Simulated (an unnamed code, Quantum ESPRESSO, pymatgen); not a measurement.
## Which functional reproduces the cell of K2CaC2O6 (Butschliite)?

The experiment: a structure determination of K2CaC2O6 (Butschliite) (doi:10.1107/S0108270184007721, 1984; from the Crystallography Open Database) gives coordinates of symmetry R-3m and, in the standard setting, a = 5.3822 Å, c = 18.1560 Å; the temperature isn't stated. Of 2 other database entries left by a screen for date, conditions and known doubts (one for each paper, copies merged, outliers from papers on other subjects dropped), 2 agree within 0.3 % on the edges; their volumes differ by -0.3 to +0.2 %. The calculations give a static lattice, without the thermal and zero-point expansion that the measured cell holds, so a cell somewhat smaller than measured can be the better one. How near does each level of theory come, and at what cost?

Main program and level: unnamed code; plane-wave DFT, scalar-relativistic, without spin-orbit coupling; levels PBEsol, LDA and PBEsol-D3(BJ), program as each step says.

## 1. Set-up

Symmetry: R-3m, No. 166, trigonal system. Conventional cell: a = 5.382 Å, b = 5.382 Å, c = 18.156 Å, α = 90.00°, β = 90.00°, γ = 120.00°. K has 9 O at 2.82 to 2.98 Å nearest. Nearest to Ca lie 6 O at 2.32 Å. Nearest to C lie 3 O at 1.28 Å. Nearest to O lie 1 C at 1.28 Å and 1 Ca at 2.32 Å and 3 K at 2.82 to 2.98 Å. Farther neighbours and most contacts between anions are not listed.

As a file:

```cif
data_structure
_symmetry_space_group_name_H-M 'P 1'
_symmetry_Int_Tables_number 1
_cell_length_a 6.8031
_cell_length_b 6.8031
_cell_length_c 6.8031
_cell_angle_alpha 46.603
_cell_angle_beta 46.603
_cell_angle_gamma 46.603
_cell_volume 151.83
loop_
_atom_site_label
_atom_site_type_symbol
_atom_site_fract_x
_atom_site_fract_y
_atom_site_fract_z
_atom_site_occupancy
K1 K 0.20927 0.20927 0.20927 1
K2 K 0.79073 0.79073 0.79073 1
Ca3 Ca 0.00000 0.00000 0.00000 1
C4 C 0.58831 0.58831 0.58831 1
C5 C 0.41169 0.41169 0.41169 1
O6 O 0.72528 0.31200 0.72528 1
O7 O 0.72528 0.72528 0.31200 1
O8 O 0.31200 0.72528 0.72528 1
O9 O 0.27472 0.68800 0.27472 1
O10 O 0.68800 0.27472 0.27472 1
O11 O 0.27472 0.27472 0.68800 1
```

## 2. PBEsol, the base run

The work starts with PBEsol at the base settings of this series. The cutoff is 420 eV.

File input.yaml:

```yaml
crystal:
  lattice:
    - [2.6911, 1.5537073094, 6.052]
    - [-2.6911, 1.5537073094, 6.052]
    - [0.0, -3.1074146188, 6.052]
  atoms:
    - { symbol: K, position: [0.20927, 0.20927, 0.20927] }
    - { symbol: K, position: [0.79073, 0.79073, 0.79073] }
    - { symbol: Ca, position: [0.0, 0.0, 0.0] }
    - { symbol: C, position: [0.58831, 0.58831, 0.58831] }
    - { symbol: C, position: [0.41169, 0.41169, 0.41169] }
    - { symbol: O, position: [0.72528, 0.312, 0.72528] }
    - { symbol: O, position: [0.72528, 0.72528, 0.312] }
    - { symbol: O, position: [0.312, 0.72528, 0.72528] }
    - { symbol: O, position: [0.27472, 0.688, 0.27472] }
    - { symbol: O, position: [0.688, 0.27472, 0.27472] }
    - { symbol: O, position: [0.27472, 0.27472, 0.688] }
kpoints:
  mp_grid: { grid: [6, 6, 6] }
scf:
  occupations: { method: fermi_dirac, width: 0.05 }
hamiltonian:
  xc: pbesol
  pseudopotentials: { kind: paw }
relax:
  f_tol: 0.01
  max_steps: 60
  cell: { stress_tol: 0.02 }
output:
  forces: true
  stress: true
```

On the command line:

```console
$ dft run input.yaml --threads 4 --pin off --max-ram 8192MiB --backend cpu --events-out ev --progress --plain --runs-dir out
```

Numbers of over 12 decimals in the logs are rounded to 6 here.

The log of the run:

```text
Engine: dft, x86_64-unknown-linux-gnu
Pseudopotentials: kind: paw
Pseudopotential: K, paw, valence charge 9, recommended cutoff 420 eV (normal), K.paw
Pseudopotential: Ca, paw, valence charge 10, recommended cutoff 420 eV (normal), Ca.paw
Pseudopotential: C, paw, valence charge 4, recommended cutoff 420 eV (normal), C.paw
Pseudopotential: O, paw, valence charge 6, recommended cutoff 420 eV (normal), O.paw
Functional definition: PBEsol
  exchange = pbesol_x
  correlation = pbesol_c
Crystal: 11 atoms, lattice volume = 151.827 Å³
Basis set: ecut = 420 eV, 2979 PW (Γ), exchange–correlation on 96×96×96 points (8 copies of the dense FFT grid, shifted against one another)
Bands: 47, of which v1, the nominal top of the filled ones, is band 36 counted from 1 (35 counted from 0)
Symmetry: 12 space group operations
Space group: R-3m (ITA 166), of the structure as read, at distance tolerance 5.3e-5 Å
k-points: 32 of 216
Non-local potential: K, projectors of the file, l = 0: 3, l = 1: 2, l = 2: 2
Non-local potential: Ca, projectors of the file, l = 0: 3, l = 1: 2, l = 2: 2
Non-local potential: C, projectors of the file, l = 0: 2, l = 1: 2, l = 2: 1
Non-local potential: O, projectors of the file, l = 0: 2, l = 1: 2, l = 2: 1
PAW form: soft (Blöchl's): semilocal exchange-correlation on the pseudo side does not see the compensation charge
PAW frozen core: K, regenerated for the run's functional, and the local potential with it (the file was generated under x = pbe(κ = 0.804, μ = 0.219515), c = pbe(β = 0.066725))
PAW frozen core: Ca, regenerated for the run's functional, and the local potential with it (the file was generated under x = pbe(κ = 0.804, μ = 0.219515), c = pbe(β = 0.066725))
PAW frozen core: C, regenerated for the run's functional, and the local potential with it (the file was generated under x = pbe(κ = 0.804, μ = 0.219515), c = pbe(β = 0.066725))
PAW frozen core: O, regenerated for the run's functional, and the local potential with it (the file was generated under x = pbe(κ = 0.804, μ = 0.219515), c = pbe(β = 0.066725))
PAW one-centre angular grid: K, 110 points (default); XC on 64 Gauss nodes
PAW one-centre angular grid: Ca, 110 points (default); XC on 64 Gauss nodes
PAW one-centre angular grid: C, 110 points (default); XC on 64 Gauss nodes
PAW one-centre angular grid: O, 110 points (default); XC on 64 Gauss nodes
Initial density: superposition of atomic densities (neutral atoms: chi_scale 0, normalization atom), corrected by the library's trained network
Initial wavefunctions: pseudopotential atomic-orbital guess
Functional: x = pbesol(κ = 0.804, μ = 0.123457), c = pbesol(β = 0.046)
SCF iter   1: F=—  HF=-8691.847747 eV  |F-HF|=—  |Δ(HF+E_count)|=         —  Δρ=9.96e-3  dr2=1.15e-1  ethr=1.77e-3  ⟨swp⟩=9.2  Hψ=7360  notcnv=0  defer=14
preconditioner: auto → Resta (q_TF=auto, 2.409 Å⁻¹)  ε∞=3.2  [insulator: Δε(μ)=4.210 eV  Ē_g=16.407 eV  σ=0.050 eV  W_gap=1.00  n_scr=34 (ndim 8)  ℏωp=24.5 eV  f_vac=0.064  D(μ)=0.00/eV (n_scr^D=0)  ε∞_Penn≈3.2]
SCF iter   2: F=—  HF=-8691.818519 eV  |F-HF|=—  |Δ(HF+E_count)|=   2.92e-2  Δρ=2.09e-3  dr2=4.82e-3  ethr=1.60e-4  ⟨swp⟩=2.0  Hψ=2985  notcnv=0  defer=158
SCF iter   3: F=—  HF=-8691.818109 eV  |F-HF|=—  |Δ(HF+E_count)|=   4.11e-4  Δρ=8.88e-4  dr2=1.02e-3  ethr=6.70e-6  ⟨swp⟩=2.0  Hψ=2298  notcnv=0  defer=158
SCF iter   4: F=—  HF=-8691.818342 eV  |F-HF|=—  |Δ(HF+E_count)|=   2.34e-4  Δρ=2.33e-4  dr2=4.46e-5  ethr=1.41e-6  ⟨swp⟩=2.6  Hψ=2556  notcnv=0  defer=158
SCF iter   5: F=—  HF=-8691.818521 eV  |F-HF|=—  |Δ(HF+E_count)|=   1.79e-4  Δρ=4.26e-5  dr2=2.95e-6  ethr=6.20e-8  ⟨swp⟩=2.0  Hψ=2071  notcnv=0  defer=158
SCF iter   6: F=—  HF=-8691.818524 eV  |F-HF|=—  |Δ(HF+E_count)|=   2.82e-6  Δρ=9.89e-6  dr2=1.51e-7  ethr=4.09e-9  ⟨swp⟩=2.0  Hψ=2383  notcnv=0  defer=158
SCF iter   7: F=-8691.818524 eV  HF=-8691.818524 eV  |F-HF|=4.63e-9  |Δ(HF+E_count)|=   2.86e-7  Δρ=2.59e-6  dr2=7.82e-9  ethr=1.39e-10  ⟨swp⟩=4.0  Hψ=4715  notcnv=0
SCF 1 converged in 7 iterations: F = -8691.818524 eV  dr2 = 7.82e-9
  greatest PAW one-centre occupation: 0.996 electrons in one spin orbital (limit 2), on the Ca atom at site 2 (counted from 0), in its partial waves of l = 0
relax step   1: F+E_penalty+E_count = -8691.81852412 eV  Δ(F+E_penalty+E_count) = +0.000e0 eV  max|allowed force component| = 6.246e-1 eV/Å  Δτ_max = 0.0000 Å  P = +0.638 GPa  Ω = 151.827 Å³  (7 SCF iters, dr2 threshold 1.00e-7 eV, accepted)
[... from here on, the SCF cycles and remarks between the steps are left out ...]
relax step   2: F+E_penalty+E_count = -8691.81267552 eV  Δ(F+E_penalty+E_count) = +5.849e-3 eV  max|allowed force component| = 9.146e-1 eV/Å  Δτ_max = 0.0636 Å  P = +0.696 GPa  Ω = 148.369 Å³  energy of the carried Pulay correction = +1.219e-2 eV  (6 SCF iters, dr2 threshold 1.10e-6 eV, rejected (line search))
relax step   3: F+E_penalty+E_count = -8691.84469128 eV  Δ(F+E_penalty+E_count) = -2.617e-2 eV  max|allowed force component| = 2.204e-1 eV/Å  Δτ_max = 0.0151 Å  P = +0.612 GPa  Ω = 149.675 Å³  energy of the carried Pulay correction = +7.551e-3 eV  (9 SCF iters, accepted)
relax step   4: F+E_penalty+E_count = -8691.84721118 eV  Δ(F+E_penalty+E_count) = -2.520e-3 eV  max|allowed force component| = 7.850e-2 eV/Å  Δτ_max = 0.0032 Å  P = +0.367 GPa  Ω = 149.519 Å³  energy of the carried Pulay correction = +8.106e-3 eV  (4 SCF iters, dr2 threshold 1.10e-6 eV, accepted)
relax step   5: F+E_penalty+E_count = -8691.84677055 eV  Δ(F+E_penalty+E_count) = +4.406e-4 eV  max|allowed force component| = 5.956e-3 eV/Å  Δτ_max = 0.0017 Å  P = +0.085 GPa  Ω = 149.798 Å³  energy of the carried Pulay correction = +7.118e-3 eV  (4 SCF iters, dr2 threshold 6.80e-7 eV, accepted)
relax step   6: F+E_penalty+E_count = -8691.84631816 eV  Δ(F+E_penalty+E_count) = +4.524e-4 eV  max|allowed force component| = 2.410e-3 eV/Å  Δτ_max = 0.0006 Å  P = -0.001 GPa  Ω = 149.939 Å³  energy of the carried Pulay correction = +6.620e-3 eV  (5 SCF iters, dr2 threshold 3.20e-8 eV, accepted)
relax step   7: F+E_penalty+E_count = -8691.83984947 eV  Δ(F+E_penalty+E_count) = +6.469e-3 eV  max|allowed force component| = 1.969e-3 eV/Å  Δτ_max = 0.0000 Å  P = -0.075 GPa  Ω = 149.939 Å³  stress off target by 8.56e-2 GPa  SCF on the basis re-selected at this cell (its energy is not comparable with the rows above)  (6 SCF iters)
relax step   8: F+E_penalty+E_count = -8691.84048286 eV  Δ(F+E_penalty+E_count) = -6.334e-4 eV  max|allowed force component| = 6.113e-4 eV/Å  Δτ_max = 0.0007 Å  P = -0.006 GPa  Ω = 149.770 Å³  energy of the carried Pulay correction = +5.959e-4 eV  (5 SCF iters, dr2 threshold 1.83e-8 eV, accepted)
relax step   9: F+E_penalty+E_count = -8691.83993348 eV  Δ(F+E_penalty+E_count) = +5.494e-4 eV  max|allowed force component| = 5.520e-4 eV/Å  Δτ_max = 0.0000 Å  P = -0.009 GPa  Ω = 149.770 Å³  stress off target by 1.37e-2 GPa  SCF on the basis re-selected at this cell (its energy is not comparable with the rows above)  (6 SCF iters)
basis re-selected at this cell: Δ(F+E_penalty+E_count) = +5.494e-4 eV, ΔP = -0.003 GPa vs the last step (what re-selecting the basis moved, of the pressure what is left beyond the Pulay correction that the steps carried, after the strain that the cell walked since its last selection, with what the two solves' SCF thresholds leave and, on support functions, any second-order correction that the steps lacked; it is no m [...]
SCF converged after 6 iterations
Free energy (F): -8691.839933 eV
Harris-Foulkes:  -8691.839933 eV  (|F-HF|=1.82e-12)
Internal energy: -8691.839933 eV  (E = F + TS)
E sigma→0 (E₀):  -8691.839933 eV
Fermi energy:    6.982287 eV
--- Per-component energies (eV) ---
  E_band       = -475.710245
  E_kinetic    = 2021.854604
  E_local      = -4492.646365  (includes V_loc(G=0)·N_el)
  E_nonlocal   = 436.711084
  E_hartree    = 1544.455739
  E_xc         = -934.802880
  E_vxc        = -1176.398629  (∫ρ·V_xc dr)
  E_paw        = -3467.545446  (= ΣΔE_a)
  E_vpaw       = -354.157226  (= ΣTr[D̂ρ^β])
  E_aug_tail   = 0.014809  (compensation charges beyond the density's cutoff)
  E_ewald      = -3800.469971
  E_core_change = 0.588493  (= ΣΔE_core)
  E_smearing   = -0.000000  (= −TS)
  E_closure    = 0.000000  (closes the sum)
  Σ components = -8691.839933   (vs F -8691.839933, Δ=0.00e0)
--- Forces (eV/Å), atoms counted from 1 ---
  atom   1  K     -0.00000000     0.00000000    -0.00038120
  atom   2  K      0.00000000     0.00000000     0.00038120
  atom   3  Ca     0.00000000     0.00000000     0.00000000
  atom   4  C     -0.00000000    -0.00000000     0.00018440
  atom   5  C      0.00000000     0.00000000    -0.00018440
  atom   6  O     -0.00047807     0.00027602     0.00044543
  atom   7  O      0.00000000    -0.00055203     0.00044543
  atom   8  O      0.00047807     0.00027602     0.00044543
  atom   9  O      0.00047807    -0.00027602    -0.00044543
  atom  10  O     -0.00047807    -0.00027602    -0.00044543
  atom  11  O      0.00000000     0.00055203    -0.00044543
  max |Σ_I F_I| component: 1.73e-18 eV/Å
--- Stress (GPa, compression-positive) ---
       -0.007281       0.000000      -0.000000
        0.000000      -0.007281       0.000000
       -0.000000       0.000000      -0.013653
  P = ⅓ Tr σ = -0.0094 GPa (-0.094 kbar)
--- Relaxed structure (7 steps of the walk, 6 accepted, 2 SCFs on fresh bases) ---
  F+E_penalty+E_count = -8691.83993348 eV   max|allowed force component| = 5.520e-4 eV/Å   (the final SCF, on the basis selected at the relaxed cell)
  cell:  # Å, volume = 149.7700 Å³
    - [2.681939, 1.548418, 6.010859]
    - [-2.681939, 1.548418, 6.010859]
    - [0, -3.096836, 6.010859]
  atoms:
    - { symbol: K, position: [0.209348, 0.209348, 0.209348] }
    - { symbol: K, position: [0.790652, 0.790652, 0.790652] }
    - { symbol: Ca, position: [0, 0, 0] }
    - { symbol: C, position: [0.587724, 0.587724, 0.587724] }
    - { symbol: C, position: [0.412276, 0.412276, 0.412276] }
    - { symbol: O, position: [0.726338, 0.309095, 0.726338] }
    - { symbol: O, position: [0.726338, 0.726338, 0.309095] }
    - { symbol: O, position: [0.309095, 0.726338, 0.726338] }
    - { symbol: O, position: [0.273662, 0.690905, 0.273662] }
    - { symbol: O, position: [0.690905, 0.273662, 0.273662] }
    - { symbol: O, position: [0.273662, 0.273662, 0.690905] }
```

The job ended after 15 s (4 threads of Intel Xeon 6975P-C (Granite Rapids), shared host; peak memory 0.69 GiB).

The PAW files were generated with PBE; the program regenerates their frozen core and local potential for this functional.

Relaxation path:

```csv
step,energy less that of the first step (eV),largest force component (eV/Å),pressure (GPa),volume (Å³)
1,0.0000,0.6246,0.64,151.83
2,0.0058,0.9146,0.70,148.37
3,-0.0262,0.2204,0.61,149.68
4,-0.0287,0.0785,0.37,149.52
5,-0.0282,0.0060,0.08,149.80
6,-0.0278,0.0024,0.00,149.94
7*,-0.0213,0.0020,-0.07,149.94
8,-0.0220,0.0006,-0.01,149.77
9*,-0.0214,0.0006,-0.01,149.77
```

Relaxation steps marked * repeat the geometry before them on a plane-wave basis chosen anew for their cell, so energy and pressure can jump there. Relaxation step 2 was tried and not accepted.

Forces are held to the 12 operations that the run works with; a distortion that breaks them can't arise in this run.

```csv
"conventional cell, symmetrised",before,after,change
a (Å),5.382,5.364,-0.3 %
b (Å),5.382,5.364,-0.3 %
c (Å),18.156,18.033,-0.7 %
volume (Å³/atom),13.80,13.62,-1.4 %
```

The atoms that moved most (Å, as changes of fractional coordinates times the final cell):

```csv
atom,dx,dy,dz,length
O7,0.000,0.012,-0.005,0.013
O6,0.011,-0.006,-0.005,0.013
O8,-0.011,-0.006,-0.005,0.013
O11,0.000,-0.012,0.005,0.013
O10,0.011,0.006,0.005,0.013
O9,-0.011,0.006,0.005,0.013
C4,0.000,0.000,-0.011,0.011
C5,0.000,0.000,0.011,0.011
```

Final coordinates:

```
K Ca C O
1.0
     2.68194    1.54842    6.01086
    -2.68194    1.54842    6.01086
     0.00000   -3.09684    6.01086
K Ca C O
2 1 2 6
Cartesian
  0.0000 0.0000 3.7751
  0.0000 0.0000 14.2575
  0.0000 0.0000 0.0000
  0.0000 0.0000 10.5982
  0.0000 0.0000 7.4344
  1.1190 -0.6461 10.5897
  0.0000 1.2921 10.5897
  -1.1190 -0.6461 10.5897
  -1.1190 0.6461 7.4428
  1.1190 0.6461 7.4428
  0.0000 -1.2921 7.4428
```

Conventional cell: a = 5.3639 Å (-0.34 %), c = 18.0326 Å (-0.68 %); volume 13.615 Å³ an atom.

PBEsol: volume error -1.4 %.

## 3. LDA

The local density approximation comes next; it usually gives cells that are too small.

Changes to input.yaml since step 2:

```diff
@@ -22,3 +22,3 @@
 hamiltonian:
-  xc: pbesol
+  xc: lda
   pseudopotentials: { kind: paw }
```

The log of the run:

```text
[...]
Crystal: 11 atoms, lattice volume = 151.827 Å³
Basis set: ecut = 420 eV, 2979 PW (Γ)
Bands: 47, of which v1, the nominal top of the filled ones, is band 36 counted from 1 (35 counted from 0)
Symmetry: 12 space group operations
[...]
k-points: 32 of 216
[...]
- { symbol: C, position: [0.585997, 0.585997, 0.585997] }
    - { symbol: C, position: [0.414003, 0.414003, 0.414003] }
    - { symbol: O, position: [0.725674, 0.305350, 0.725674] }
    - { symbol: O, position: [0.725674, 0.725674, 0.305350] }
    - { symbol: O, position: [0.305350, 0.725674, 0.725674] }
    - { symbol: O, position: [0.274326, 0.694650, 0.274326] }
    - { symbol: O, position: [0.694650, 0.274326, 0.274326] }
    - { symbol: O, position: [0.274326, 0.274326, 0.694650] }
[key lines of the parts left out:]
SCF converged after 5 iterations
Free energy (F): -8590.613620 eV
Fermi energy:    7.280173 eV
P = ⅓ Tr σ = -0.0027 GPa (-0.027 kbar)
```

Wall time 20 s (4 threads); peak memory 0.64 GiB; 71 s of CPU time.

Conventional cell: a = 5.2864 Å (-1.78 %), c = 17.4061 Å (-4.13 %); volume 12.766 Å³ an atom.

LDA: volume error -7.5 %, against -1.4 % for PBEsol; the edges move by 3.47 % at most.

## 4. PBEsol (QE, GBRV)

Another program, Quantum ESPRESSO, with other potentials tests how much of the PBEsol result belongs to the implementation.

File pw.in:

```
&control
  calculation = 'vc-relax'
  pseudo_dir = './'
  outdir = './tmp'
  disk_io = 'none'
  tstress = .true.
  tprnfor = .true.
  forc_conv_thr = 3.89e-04
  etot_conv_thr = 1.0e-4
  nstep = 60
/
&system
  ibrav = 0
  nat = 11
  ntyp = 4
  ecutwfc = 40
  ecutrho = 240
  occupations = 'smearing'
  smearing = 'fd'
  degauss = 0.00367
/
&electrons
  conv_thr = 5.5e-08
  mixing_beta = 0.4
  electron_maxstep = 120
/
&ions
/
&cell
  press_conv_thr = 0.15
/
ATOMIC_SPECIES
  K 39.098 k_pbesol_v1.4.uspp.F.UPF
  Ca 40.078 ca_pbesol_v1.uspp.F.UPF
  C 12.011 c_pbesol_v1.2.uspp.F.UPF
  O 15.999 o_pbesol_v1.2.uspp.F.UPF
CELL_PARAMETERS angstrom
  2.69110000 1.55370731 6.05200000
  -2.69110000 1.55370731 6.05200000
  0.00000000 -3.10741462 6.05200000
ATOMIC_POSITIONS crystal
  K 0.20927000 0.20927000 0.20927000
  K 0.79073000 0.79073000 0.79073000
  Ca 0.00000000 0.00000000 0.00000000
  C 0.58831000 0.58831000 0.58831000
  C 0.41169000 0.41169000 0.41169000
  O 0.72528000 0.31200000 0.72528000
  O 0.72528000 0.72528000 0.31200000
  O 0.31200000 0.72528000 0.72528000
  O 0.27472000 0.68800000 0.27472000
  O 0.68800000 0.27472000 0.27472000
  O 0.27472000 0.27472000 0.68800000
K_POINTS automatic
  6 6 6 0 0 0
```

On the command line:

```console
$ OMP_NUM_THREADS=1 mpirun -n 4 pw.x -nk 4 -in pw.in > pw.x.log
```

The log of the run:

```text
Program PWSCF v.7.5 starts

     This program is part of the open-source Quantum ESPRESSO suite
     for quantum simulation of materials; please cite
         "P. Giannozzi et al., J. Phys.:Condens. Matter 21 395502 (2009);
         "P. Giannozzi et al., J. Phys.:Condens. Matter 29 465901 (2017);
         "P. Giannozzi et al., J. Chem. Phys. 152 154105 (2020);
          URL
     in publications or presentations arising from this work. More details at

[...]
0.00000000  -0.00000428   0.00000000            0.00       -0.63        0.00
   0.00000000  -0.00000000  -0.00000717            0.00       -0.00       -1.05

     Message from routine punch:
     Nothing written, as per user request (disk_io='none')

     [... timings left out ...]
=------------------------------------------------------------------------------=
   JOB DONE.
=------------------------------------------------------------------------------=
[key lines of the parts left out:]
!    total energy              =    -405.80000342 Ry
the Fermi energy is     7.5509 ev
convergence has been achieved in  14 iterations
```

Conventional cell: a = 5.3567 Å (-0.47 %), c = 17.9042 Å (-1.39 %); volume 13.483 Å³ an atom.

PBEsol (QE, GBRV): volume error -2.3 %, against -1.4 % for PBEsol; the edges move by 0.71 % at most; the session doesn't test why, and the cutoff of that run wasn't checked.

(Continued in part 2 of 2.)

[Logs are printed without paths, hosts, clocks, repeated set-up lines and the standing remarks that a program may print on its own settings, such as how far it seeks lower states.]

[Hosts, paths, dates, database ids (printed as entryN), source tags and the programs' standing remarks are cut or masked in the printed files.]

[Quantum ESPRESSO's closing line is left out.]
